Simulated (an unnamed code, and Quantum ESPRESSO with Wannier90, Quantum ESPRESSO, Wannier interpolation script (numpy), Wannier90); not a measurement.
## Do two codes agree on the Hall response of Au?

Aim: run one cell of Au through two programs and see how far the Hall conductivities agree.

Method: PBEsol, plane waves, spinors with spin–orbit coupling; Wannier interpolation, in the unnamed code, and Quantum ESPRESSO with Wannier90.

The database entry behind the starting cell differs from later determinations by our own check (0.1 to 0.3 % short, probably kX units), so it need not match the best structure at ambient conditions.

### Step 1. Starting point

Symmetry: Fm-3m, No. 225, cubic system. Conventional cell: a = 4.070 Å, b = 4.070 Å, c = 4.070 Å, α = 90.00°, β = 90.00°, γ = 90.00°. Nearest to Au lie 12 Au at 2.88 Å.

The cell is taken from the Crystallography Open Database. 

### Step 2. The state with spin–orbit coupling, the unnamed code

Without spin–orbit coupling the spin Hall conductivity of a non-magnetic crystal vanishes, so the run uses two-component states. It also sets the energy scale for the windows of the Wannier step. A path through the zone is solved too, as a test for the model.

input.yaml

```yaml
crystal:
  lattice:
    - [0.0, 2.035, 2.035]
    - [2.035, 0.0, 2.035]
    - [2.035, 2.035, 0.0]
  atoms:
    - { symbol: Au, position: [0.0, 0.0, 0.0] }
kpoints:
  mp_grid: { grid: [9, 9, 9] }
  band_path:
    path:
      - [0.0, 0.0, 0.0]
      - [0.5, 0.0, 0.5]
      - [0.625, 0.25, 0.625]
      - [0.375, 0.375, 0.75]
      - [0.0, 0.0, 0.0]
      - [0.5, 0.5, 0.5]
    npoints: 15
scf:
  occupations: { method: fermi_dirac, width: 0.05 }
  n_extra_bands: 9
  max_iter: 120
  lower_state_search: "off"
hamiltonian:
  xc: pbesol
  pseudopotentials: { kind: paw_fr, paw: { folder: soft_1 }, xc_functional: pbe }
magnetization:
  noncollinear: true
  spin_orbit: true
output:
  write_bands: true
  eigenvalues: true
checkpoint:
  write: ck
```

Started as:

```sh
dft run input.yaml --threads 4 --pin off --max-ram 9216MiB --backend cpu --events-out ev --progress --plain --runs-dir out
```

Numbers of over 12 decimals in the logs are rounded to 6 here.

What it wrote:

```text
scf.n_extra_bands = 9 over 19 filled bands (N_el = 19.0): the run solves 28 bands
Engine: dft, aarch64-unknown-linux-gnu
Pseudopotentials: kind: paw_fr
Pseudopotential: Au, paw, valence charge 19, recommended cutoff 420 eV (normal), soft_1/Au.paw
Functional definition: PBEsol
  exchange = pbesol_x
  correlation = pbesol_c
[...]
k-point 0: bands = [... 15 lower, 16.5401, 17.7920, 17.7920, 17.7920, 17.7920, 35.1138, 35.1138, 38.3124, ... 5 higher]
  k-point 1: bands = [... 15 lower, 16.6180, 17.6623, 17.6623, 17.8247, 17.8247, 35.5404, 35.5404, 36.7798, ... 5 higher]
  k-point 2: bands = [... 15 lower, 16.8395, 17.5342, 17.5342, 18.0689, 18.0689, 32.7846, 32.7846, 36.3092, ... 5 higher]
  k-point 34: bands = [... 15 lower, 17.6197, 19.0174, 19.0174, 24.2149, 24.2149, 26.8292, 26.8292, 28.0367, ... 5 higher]
[key lines of the parts left out:]
SCF converged after 6 iterations
Magnetization: |M| = 0.0000 μB,  M = (+0.0000, +0.0000, +0.0000) μB
Free energy (F): -13045.686863 eV
Fermi energy:    20.578000 eV
```

Run time: 1.8 s. Hardware: 4 threads of Arm Neoverse V2, shared host; peak memory 0.33 GiB.

This step gave:

```
Fermi energy : 20.58 eV
```

The run, held to time reversal, converged; its Fermi energy lies at 20.58 eV on this program's zero.

### Step 3. The Wannier set

The dense sums are done on a tight-binding model made from this coarse mesh. The frozen window covers the Fermi energy, where the model has to be best; the outer window reaches high to give the trial orbitals states to project on.

Trial orbitals: Au 6s, Au 6p and Au 5d (18 spinor functions). The windows are counted from the Fermi energy of the run before: outer to 37.9 eV above it, frozen to 3.0 eV.

input.yaml, the sections that differ from step 2:

```yaml
kpoints:
  mp_grid: { grid: [9, 9, 9] }
checkpoint:
  read: ck
output:
  wannier:
    kmesh: [6, 6, 6]
    projections:
      - { species: Au, l: s, shell: 6 }
      - { species: Au, l: p, shell: 6 }
      - { species: Au, l: d, shell: 5 }
    seedname: w
    disentanglement: { window: [10.5, 58.42], frozen_window: [10.5, 23.58] }
# crystal, scf, hamiltonian, magnetization: as in step 2
```

What it wrote:

```text
Au: the file doesn't list 6p, so it is added from the neutral free atom; the dataset's partial waves leave at most 6.7e-3 of an orbital's norm unspanned inside its sphere
[...]
Crystal: 1 atoms, lattice volume = 16.855 Å³
Basis set: ecut = 420 eV, 331 PW (Γ)
Bands: 28, of which v1, the nominal top of the filled ones, is band 19 counted from 1 (18 counted from 0)
[...]
k-point 0: bands = [... 15 lower, 16.5401, 17.7920, 17.7920, 17.7920, 17.7920, 35.1138, 35.1138, 38.3124, ... 5 higher]
  k-point 1: bands = [... 15 lower, 16.6180, 17.6623, 17.6623, 17.8247, 17.8247, 35.5404, 35.5404, 36.7798, ... 5 higher]
  k-point 2: bands = [... 15 lower, 16.8395, 17.5342, 17.5342, 18.0689, 18.0689, 32.7846, 32.7846, 36.3092, ... 5 higher]
  k-point 34: bands = [... 15 lower, 17.6197, 19.0174, 19.0174, 24.2149, 24.2149, 26.8292, 26.8292, 28.0367, ... 5 higher]
[key lines of the parts left out:]
SCF converged after 2 iterations
Magnetization: |M| = 0.0000 μB,  M = (+0.0000, +0.0000, +0.0000) μB
Free energy (F): -13045.686863 eV
Fermi energy:    20.578000 eV
```

Wall time 5.5 s (4 threads); peak memory 0.56 GiB.

The run wrote the overlaps, projections and energies for the next step.

### Step 4. Interpolation on dense meshes

The spin Berry curvature peaks sharply where spin–orbit coupling splits states near the Fermi energy, so the sum is repeated on finer meshes, and a temperature smooths the occupation step.

A script picks the subspace from the projections, lowers the spread by a short descent, and takes spin and orbital operators from the orthonormalised projections. Pairs of states closer than 0.02 eV are damped in the spin and orbital sums (the key broadening serves the optics alone). Meshes are rounded to multiples of the Wannier mesh, and the results are averaged over the point group, which imposes its zeros and equalities. The tops of the windows are set anew from the energies on the Wannier mesh. 

berry.in

```
seed = w
model = projections
fermi_energy = 20.57800
temperature = 300
threads = 4
electrons = 11
meshes = 42 42 42  90 90 90  132 132 132
reduce_mesh = true
outer_window = 10.5 57.73
frozen_window = 10.5 23.58
subspace_iterations = 15
spread_steps = 150
start = atomic
broadening = 0.1
bands_file = bands.tsv
path = 0 0 0  0.5 0 0.5  0.625 0.25 0.625  0.375 0.375 0.75  0 0 0  0.5 0.5 0.5
check_window = 1.5
```

Started as:

```sh
python berry.py berry.in
```

What it wrote:

```text
Wannier interpolation of Berry-phase quantities

 bands 46, functions 18, k-points 216 (6 6 6), neighbours 8
 states in the outer window: 30 to 36; frozen: 10 to 12
 subspace: Omega_I = 14.0292 A^2 after 15 iterations; least singular value of the projections 9.47e-02; spread descent 15 steps; share on the trial orbitals 0.9902
 total spread 22.9393 A^2
   n      centre (A)                     spread (A^2)
   1    0.0000    0.0000    0.0000     1.6147
   2    0.0000    0.0000    0.0000     1.6147
   3    0.0000    0.0000    0.0000     2.0115
   4    0.0000    0.0000    0.0000     2.0115
   5    0.0000    0.0000    0.0000     2.0116
   6    0.0000    0.0000    0.0000     2.0116
[...]
sums are averaged over 96 operations of the point group (48 with time reversal)
 Fermi level of the model for 11 electrons at 300 K: 20.7772 eV (+199 meV from the typed one)

 bands on the path within 1.5 eV of the Fermi level: miss against the run's own, r.m.s. 23.8 meV, largest 65 meV (108 levels)
 model ready after 5 s

 anomalous Hall conductivity at the Fermi level (S/cm)
   mesh            T = 0: yz          zx          xy    |  T: yz          zx          xy       seconds   points summed
   42   42   42          0.0         0.0         0.0  |         0.0         0.0         0.0       9.0     74088
   90   90   90          0.0         0.0         0.0  |         0.0         0.0         0.0       3.2     25920
  132  132  132          0.0         0.0         0.0  |         0.0         0.0         0.0       8.6     70848
 mesh 42 42 42: spin Hall z:xy x:yz y:zx     379.5     379.5     379.5; orbital    -956.1    -956.1    -956.1; Nernst   0.000   0.000   0.000
 mesh 90 90 90: spin Hall z:xy x:yz y:zx     379.3     379.3     379.3; orbital    -955.8    -955.8    -955.8; Nernst   0.000   0.000   0.000
 mesh 132 132 132: spin Hall z:xy x:yz y:zx     379.2     379.2     379.2; orbital    -955.7    -955.7    -955.7; Nernst   0.000   0.000   0.000
 largest part removed by the averaging on the shifted mesh 42 42 42 (noise of model and mesh): ahc 0, shc 0, ohc 1

 at the Fermi level, T = 300 K: states below 11.000, density of states 0.297 /eV a cell
[...]
plasma energies xx yy zz (eV):    8.690    8.690    8.690
[...]
spin Hall conductivity ((hbar/e) S/cm); rows current, columns field
   x         0.0        0.0        0.0
             0.0        0.0      379.2
             0.0     -379.2        0.0
   y         0.0        0.0     -379.2
             0.0        0.0        0.0
           379.2        0.0        0.0
   z         0.0      379.2        0.0
          -379.2        0.0        0.0
             0.0        0.0        0.0
 orbital (atom-centred) Hall conductivity ((hbar/e) S/cm); rows current, columns field
   x         0.0        0.0        0.0
             0.0        0.0     -955.7
             0.0      955.7        0.0
   y         0.0        0.0      955.7
             0.0        0.0        0.0
          -955.7        0.0        0.0
   z         0.0     -955.7        0.0
           955.7        0.0        0.0
             0.0        0.0        0.0
[...]
done after 26 s
```

Elapsed: 26 s, on 4 threads; peak memory 0.33 GiB; 92 s of CPU time.

Counting electrons on the dense mesh moves the Fermi energy by +199 meV from the typed one; the mesh and smearing of the self-consistent run and the miss of the model all enter. All sums of the script use the moved value.

The model follows the run's bands within 1.5 eV of the Fermi energy to 24 meV r.m.s. and 65 meV at worst, inside the 50 and 400 meV that were set as limits.

On the meshes from coarse to fine the spin Hall component z:xy at 300 K reads 380, 379 and 379 (hbar/e) S/cm. The last step changes it by under 1 %, so at the Fermi energy the sum has settled for this model.

T = 300 K, mesh [132, 132, 132]. Table of spin Hall conductivity, z:xy = x:yz = y:zx by shift of the Fermi energy, zero at the neutral filling:

shift of the Fermi energy (eV), spin Hall conductivity, z:xy = x:yz = y:zx ((hbar/e) S/cm) and a bar from the least value:
```
    -1.50       1352 ##############################
    -1.40       1169 #########################
    -1.35       1089 #######################
    -1.25        963 ####################
    -1.20        909 ##################
    -1.10        818 ################
    -1.00        745 ##############
    -0.95        714 #############
    -0.85        659 ############
    -0.75        610 ##########
    -0.70        588 ##########
    -0.60        547 #########
    -0.55        528 ########
    -0.45        494 #######
    -0.35        464 ######
    -0.30        449 ######
    -0.20        424 #####
    -0.10        400 #####
    -0.05        390 ####
     0.00        379 ####
     0.05        370 ####
     0.10        360 ####
     0.20        343 ###
     0.30        328 ###
     0.35        320 ###
     0.45        307 ##
     0.55        295 ##
     0.60        289 ##
     0.70        279 #
     0.75        274 #
     0.85        265 #
     0.95        257 #
     1.00        253 #
     1.10        246 #
     1.20        240 
     1.25        237 
     1.35        232 
     1.40        230 
     1.50        227
```

### Step 5. SCF on spinors, Quantum ESPRESSO

The second program starts from the same cell.

scf.in

```
&control
  calculation = 'scf', prefix = 'w', outdir = './tmp', pseudo_dir = './pseudo'
/
&system
  ibrav = 0, nat = 1, ntyp = 1
  ecutwfc = 65
  occupations = 'smearing', smearing = 'fd', degauss = 0.003675
  nbnd = 29
  noncolin = .true., lspinorb = .true.
/
&electrons
  conv_thr = 1e-09, mixing_beta = 0.4, mixing_mode = 'plain', electron_maxstep = 100
/
CELL_PARAMETERS angstrom
 0.00000000 2.03500000 2.03500000
 2.03500000 0.00000000 2.03500000
 2.03500000 2.03500000 0.00000000
ATOMIC_SPECIES
 Au 1.0 Au.upf
ATOMIC_POSITIONS crystal
 Au 0.00000000 0.00000000 0.00000000
K_POINTS automatic
 9 9 9 0 0 0
```

Started as:

```sh
OMP_NUM_THREADS=1 mpirun -n 4 pw.x -nk 4 -in scf.in > scf.out
```

What it wrote:

```text
[excerpt: banner, timings and solver notes left out]
Program PWSCF v.7.5 starts
     bravais-lattice index     =            0
     lattice parameter (alat)  =       5.4385  a.u.
     unit-cell volume          =     113.7417 (a.u.)^3
     number of atoms/cell      =            1
     number of atomic types    =            1
     number of electrons       =        19.00
     number of Kohn-Sham states=           29
[...]
Called by electrons:
     Called by c_bands:
     Called by *egterg:
     Called by h_psi:
     General routines
     Parallel routines
=------------------------------------------------------------------------------=
   JOB DONE.
=------------------------------------------------------------------------------=
=------------------------------------------------------------------------------=
   JOB DONE.
=------------------------------------------------------------------------------=
[key lines of the parts left out:]
!    total energy              =    -295.31902945 Ry
the Fermi energy is    20.7048 ev
convergence has been achieved in   8 iterations
```

Read from the output:

```
Fermi energy : 20.70 eV
```

The run, held to time reversal, converged; its Fermi energy lies at 20.70 eV on this program's zero.

### Step 6. States on the Wannier mesh

This interface needs every point of a uniform mesh, without symmetry, and many empty states for the outer window.

nscf.in

```
&control
  calculation = 'nscf', prefix = 'w', outdir = './tmp', pseudo_dir = './pseudo', verbosity = 'low'
/
&system
  ibrav = 0, nat = 1, ntyp = 1
  ecutwfc = 65
  occupations = 'smearing', smearing = 'fd', degauss = 0.003675
  nbnd = 46
  noncolin = .true., lspinorb = .true.
  nosym = .true., noinv = .true.
/
&electrons
  conv_thr = 1e-09, mixing_beta = 0.4, mixing_mode = 'plain', electron_maxstep = 100, diago_full_acc = .true.
/
CELL_PARAMETERS angstrom
 0.00000000 2.03500000 2.03500000
 2.03500000 0.00000000 2.03500000
 2.03500000 2.03500000 0.00000000
ATOMIC_SPECIES
 Au 1.0 Au.upf
ATOMIC_POSITIONS crystal
 Au 0.00000000 0.00000000 0.00000000
K_POINTS crystal
216
 0.0000000000 0.0000000000 0.0000000000 0.00462963
 0.0000000000 0.0000000000 0.1666666667 0.00462963
 0.0000000000 0.0000000000 0.3333333333 0.00462963
 ... (the rest of the uniform mesh)
```

Started as:

```sh
OMP_NUM_THREADS=1 mpirun -n 4 pw.x -nk 4 -in nscf.in > nscf.out
```

What it wrote:

```text
[excerpt: banner, timings and solver notes left out]
[banner, memory and clock lines left out]
     bravais-lattice index     =            0
     lattice parameter (alat)  =       5.4385  a.u.
     unit-cell volume          =     113.7417 (a.u.)^3
     number of atoms/cell      =            1
     number of atomic types    =            1
     number of electrons       =        19.00
     number of Kohn-Sham states=           46
     kinetic-energy cutoff     =      65.0000  Ry
     charge density cutoff     =     260.0000  Ry
[...]
Dense  grid:     7991 G-vectors     FFT dimensions: (  27,  27,  27)
     The potential is recalculated from file :
     ./tmp/w.save/charge-density
     Starting wfcs are   20 randomized atomic wfcs +   26 random wfcs
     Band Structure Calculation
     End of band structure calculation
     Number of k-points >= 100: set verbosity='high' to print the bands.
     the Fermi energy is    20.8720 ev
     (compare with:    20.7048 eV, computed in scf)
     XML data file, pseudopotentials, collected wavefunctions
```

### Step 7. The interface to Wannier90

Overlaps between neighbouring points give spreads and the position operator; the spin matrices serve the spin current.

pw2wan.in

```
&inputpp
  outdir = './tmp', prefix = 'w', seedname = 'w'
  write_mmn = .true., write_amn = .true., write_spn = .true., spn_formatted = .true.
/
```

Started as:

```sh
OMP_NUM_THREADS=1 mpirun -n 4 pw2wannier90.x -in pw2wan.in > pw2wannier90.out
```

What it wrote:

```text
[excerpt: banner, timings and solver notes left out]
[banner, memory and clock lines left out]
     Reading nscf_save data
     ./tmp/w.save/
     IMPORTANT: XC functional enforced from input :
     Exchange-correlation= PBESOL
                           (   1   4  10   8   0   0   0)
     Any further DFT definition will be discarded
     Please, verify this is what you really want
     Reading collected, re-writing distributed wavefunctions
      Spin CASE ( non-collinear )
  Wannier mode is: standalone
  -----------------
  *** Reading nnkp
  -----------------
[...]
0.000000    0.000000    0.000000  1  1  1    1.000000
[... cut ...]
  *** Compute  A projections
  Number of local k points =      216
  AMN calculated
  ---------------
  *** Compute  M
  ---------------
  Number of local k points =      216
  MMN calculated
  ------------------
  *** Compute  Spin
  ------------------
  Number of local k points =      216
  SPIN calculated
  *** Orbital terms are not computed
  *** SHC terms are not computed
  ----------------
  *** Write bands
  ----------------
  *** Plot info is not printed
  *** Parity info is not printed
  ------------
  *** Stop pp
  ------------
     Internal routines:
     Internal routines:
```

### Step 8. Wannier90

The subspace is chosen for smoothness across the zone with the frozen states kept; with no localisation steps the functions are the projections of the trial orbitals on that subspace.

w.win

```
num_wann = 18
num_bands = 38
exclude_bands = 1-8
dis_win_max = 57.84
dis_froz_max = 23.7
dis_num_iter = 100
dis_conv_tol = 1e-7
dis_mix_ratio = 0.8
num_iter = 0
conv_tol = 1e-6
conv_window = 4
num_print_cycles = 50
guiding_centres = true
spinors = true
spn_formatted = true
write_u_matrices = true
begin projections
f=0.000000,0.000000,0.000000:s;p;d
end projections
begin unit_cell_cart
ang
 0.00000000 2.03500000 2.03500000
 2.03500000 0.00000000 2.03500000
 2.03500000 2.03500000 0.00000000
end unit_cell_cart
begin atoms_frac
Au 0.00000000 0.00000000 0.00000000
end atoms_frac
mp_grid = 6 6 6
begin kpoints
 0.0000000000 0.0000000000 0.0000000000
 0.0000000000 0.0000000000 0.1666666667
 0.0000000000 0.0000000000 0.3333333333
 ... (the rest of the uniform mesh)
end kpoints
```

Started as:

```sh
OMP_NUM_THREADS=1 mpirun -n 4 wannier90.x w > wannier90.out
```

What it wrote:

```text
[excerpt: banners, tables of k-points and intermediate centres left out]
                                    SYSTEM
                                    ------
                              Lattice Vectors (Ang)
                    a_1     0.000000   2.035000   2.035000
                    a_2     2.035000   0.000000   2.035000
                    a_3     2.035000   2.035000   0.000000
                   Unit Cell Volume:      16.85479  (Ang^3)
                        Reciprocal-Space Vectors (Ang^-1)
                    b_1    -1.543780   1.543780   1.543780
[...]
 All done: wannier90 exiting
```

Numbers from this step:

* gauge-invariant spread: 14.01 Å²
* diagonal spread: 0.001150 Å²
* off-diagonal spread: 10.17 Å²
* total spread: 24.18 Å²

Interpolated by postw90 (geninterp) along a path through the zone, the model misses the run's bands near the Fermi energy by 15 meV r.m.s. (45 meV at most).

(Part 1 of 2 ends here.)

[Logs and program files are shortened in this print: banners, set-up blocks, solver, clock and traceback lines can be left out without a mark of their own.]

[Logs are printed without paths, hosts, clocks, repeated set-up lines and the standing remarks that a program may print on its own settings, such as how far it seeks lower states.]

[Hosts, paths, dates, database ids (printed as entryN), source tags and the programs' standing remarks are cut or masked in the printed files.]

[Where a cell is said to come from a database of computed structures, the database is the Materials Project.]

[Lattice constants of own cells that a recipe calls measured were typed without a cited source.]
